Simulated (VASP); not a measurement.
# Work function of NbRh(100) from a thin slab and the bulk Fermi level

A photoemission experiment on a NbRh crystal needs the energy that separates the crystal's Fermi level from the vacuum outside its (100) face. A slab calculation supplies the vacuum, but its Fermi level is that of a film about a nanometre thick. A bulk calculation supplies the right Fermi level, but has no vacuum to measure it from. The two have to be joined.

All values below are computed. The core potentials are potential energies of an electron, so a lower value means a deeper potential.

| quantity | symbol | value | unit | origin |
| --- | --- | --- | --- | --- |
| Fermi level of the bulk crystal, on that run's own zero | E_b | 12.14 | eV | computed [1] |
| vacuum level above the upper face, on the slab's zero | V_vac | 8.568 | eV | computed [1] |
| Fermi level of the slab | E_s | 4.182 | eV | computed [1] |
| distance between the slab's outer atomic planes | t | 11.25 | Å | computed [1] |
| electrostatic potential at the core of Rh in the bulk | C(b,Rh) | −70.0316 | eV | computed [1] |
| the same at the Rh atom nearest the middle of the slab | C(s,Rh) | −78.0067 | eV | computed [1] |
| electrostatic potential at the core of Nb in the bulk | C(b,Nb) | −76.0869 | eV | computed [1] |
| the same at the Nb atom nearest the middle of the slab | C(s,Nb) | −84.0506 | eV | computed [1] |
| core potential at the outermost atom, Nb | C(s,out) | −84.5276 | eV | computed [1] |
| core potential at the Rh atom of the next layer outwards | C(s,next) | −78.0225 | eV | computed [1] |

[1] Computed: VASP 6.6.1, plane waves and PAW, Kohn-Sham DFT, PBEsol with D3(BJ).

## Student's solution (contains a mistake)

The work function is the vacuum level less the Fermi level. The film's Fermi level is affected by its small thickness, so I use the Fermi level of the bulk crystal:

Φ = V_vac − E_b = 8.568 eV − 12.14 eV = −3.572 eV

The sign surprises me, but both levels come straight from the calculations.

## Tutor: two energies with different zeros

The choice of the bulk Fermi level is sound. The subtraction is not, because V_vac is counted from the slab's zero and E_b from the bulk's.

The negative sign is the first warning: electrons would leave such a metal of their own accord. A second test is to widen the vacuum, which should leave the work function alone. Let L be the cell length normal to the face and, for simplicity, let both faces have the same vacuum level. Write the potential, averaged over planes parallel to the face, as V_vac − u(z), where u differs from zero only in the slab and close to its faces. With the usual choice of zero, the mean potential of the cell vanishes:

0 = (1/L) ∫ [V_vac − u(z)] dz = V_vac − A/L, with A = ∫ u(z) dz

V_vac = A/L

Once the vacuum is wide enough, A no longer depends on L. The student's result is then A/L − E_b, which drifts towards −12.14 eV as the vacuum grows. It describes the size of the cell as much as the metal.

## Why the potentials differ by a constant

Let N(r) be the electron density less the density of nuclear charge, in units of e. The electrostatic potential energy V of an electron obeys Poisson's equation:

∇²V = −(e²/ε₀) N(r)

For each Fourier component with wave vector G this gives

V(G) = e² N(G) / (ε₀ G²), G ≠ 0

At G = 0 a neutral cell has N = 0, and the equation leaves V(0) open. Each run therefore has its own constant.

The approximation enters here: deep inside the slab, the charge density is taken to be that of the bulk. The difference W = V_slab − V_bulk then obeys ∇²W = 0 in that region. Its general form, periodic along the face, is

W = δ + Fz + terms varying along the face as exp(iq·r) and across it as exp(±qz)

The last terms die away inwards from the edges of the region, within a fraction of the repeat length along the face. A uniform field F would draw screening charge in a metal, contrary to the assumed bulk density, so F = 0. Only δ remains.

A core potential is an average of V over a small, fixed distribution g centred on an atom, with ∫ g dr = 1. For the same kind of atom in the two runs,

C_slab − C_bulk = ∫ g (V_bulk + δ) dr − ∫ g V_bulk dr = δ

The exchange-correlation potential follows the density and is the same in both interiors. Adding δ to the Hamiltonian adds δ to every level:

(H_bulk + δ)ψ = (E + δ)ψ

The bulk Fermi level on the slab's zero is therefore E_b′ = E_b + δ, and

Φ = V_vac − (E_b + δ)

When the vacuum is widened, V_vac and δ move together and Φ stays put.

## The bulk level carried into the slab

The shift is read at the Rh and Nb atoms nearest the middle:

δ_Rh = C_s,Rh − C_b,Rh = −78.0067 eV − (−70.0316 eV) = −7.975 eV

δ_Nb = C_s,Nb − C_b,Nb = −84.0506 eV − (−76.0869 eV) = −7.964 eV

They disagree by

δ_Rh − δ_Nb = −7.975 eV − (−7.964 eV) = −0.011 eV

Their mean is

δ̄ = [−7.975 eV + (−7.964 eV)]/2 = −7.970 eV

The bulk Fermi level and the work function follow:

E_b′ = E_b + δ̄ = 12.14 eV − 7.970 eV = 4.170 eV

Φ = V_vac − E_b′ = 8.568 eV − 4.170 eV = 4.398 eV

Since E_b is given to a hundredth of an eV, this is rounded to 4.40 eV. The rounding is not the uncertainty: the choice of marker atoms, taken up next, already leaves the second decimal open.

## Is the middle bulk-like?

The transfer assumes that the middle atoms are arranged as in the bulk run. A slab cut unchanged from that crystal would have two equivalent halves. Here the halves differ, both in their core potentials and in the work functions of their faces, so at least part of the slab has left the bulk arrangement. The run that set its atomic positions is left out here. The bulk run, for its part, reports a marked tension, so its structure is not shown to be at equilibrium with this functional. Agreement of the two markers is necessary for a bulk-like middle, but does not prove it. A further test is the change in core potential from the middle Rh atom to the Rh atom one layer further out, here on the lower side:

ΔC = −78.0225 eV − (−78.0067 eV) = −0.016 eV

This small change flatters the slab. Towards the upper face, whose work function is sought, the core potentials of both elements change far more from the central layer to the next. The two central layers also differ from each other: Rh lies about 0.09 eV deeper in the upper one, and Nb about 0.04 eV deeper. The markers used above are the Rh atom of the lower layer and the Nb atom of the upper one, and this mixture makes their shifts agree better than they do within either layer. With both markers in the lower layer, the work function falls by half of 0.04 eV; with both in the upper layer, it rises by half of 0.09 eV. The choice of central atoms thus moves the result by several hundredths of an eV, and the middle of this slab cannot be called settled.

At the surface the change is larger still. The outermost Nb atom differs from the middle one by

C_s,out − C_s,Nb = −84.5276 eV − (−84.0506 eV) = −0.477 eV

Had that atom served as the Nb marker, the work function read from it would have come out too high by the same amount. The method fails in this way whenever a slab is too thin, or too strained, to have a bulk-like middle.

## The film's own Fermi level

The direct reading from the slab is

Φ_dir = V_vac − E_s = 8.568 eV − 4.182 eV = 4.386 eV

and the film's Fermi level lies above the transferred bulk level by

Δ_q = E_s − E_b′ = 4.182 eV − 4.170 eV = 0.012 eV

| quantity | estimate | reference | unit | estimate less reference |
| --- | --- | --- | --- | --- |
| work function by the bulk reference; reference: the slab's own Fermi level | 4.398 | 4.386 (a) | eV | +0.012 |

(a) Full calculation, as in [1].

The choice of central atoms matters more than this difference. With both markers in the lower central layer, the estimate would fall slightly below the reference; with both in the upper one, it would exceed it by several hundredths of an eV. Agreement to about a hundredth is therefore partly luck, and even the sign of Δ_q is open. The slab's k mesh is also coarser along the face than that of the bulk run, and neither run shows how much that matters.

The reference is no more exact than the estimate. It carries the confinement of the film and its surface states, while the bulk route carries whatever change remains in the middle layers. Both use the same vacuum level, the same slab and the same functional, so their agreement can test only the transfer of the Fermi level, not the work function of a real crystal. How much the slab's structure matters can be seen at its lower face, whose work function is higher than that of the upper one by many times the difference between the routes.

In a metal film the Fermi level swings with thickness as subbands cross it. The bulk route takes its Fermi level from the crystal, so it can converge at smaller thickness, provided that the middle of the slab has the structure of the bulk run. This slab does not show that advantage, and it cannot tell which route is nearer to the thick-slab limit. For that, the bulk crystal should be relaxed first, and both routes followed through thicker slabs built from it.

## Setting up a photoemission threshold measurement

The computed 4.40 eV places the threshold in the ultraviolet. A scan of photon energy from about 4 to 5 eV would be a sensible start. An error in Φ moves the expected threshold by the same amount, and this scan can bear a few tenths of an eV, roughly the usual error of such functionals for metal surfaces. The strained bulk cell and the unsettled middle of the slab bring errors of their own. How much the cell contributes is not known from these runs, so a scan that finds no threshold should be widened.

The sample must be a clean (100) face in ultrahigh vacuum, since niobium oxidises readily and an oxide or adsorbed layer can shift the threshold by as much or more. A contact barrier that must be known to a few hundredths of an eV calls for a measured value: the close agreement of the two routes does not supply that accuracy.

Wall times in the study that this comes from, which may hold more runs than are used here (VASP, PBEsol+D3(BJ), NbRh, cutoff 300 eV), all on 2 MPI ranks of AMD EPYC 7R43 (Zen 3), shared host:

| run | atoms | k-mesh | wall time |
| --- | --- | --- | --- |
| SCF | 4 | 7×12×7 | 42 s |
| relaxation of atoms | 12 | 7×4×1 | 28 min |
| SCF, bands and DOS | 12 | 7×4×1 | 10 min |

[Starting structures of one or more of these runs were taken from the Crystallography Open Database.]
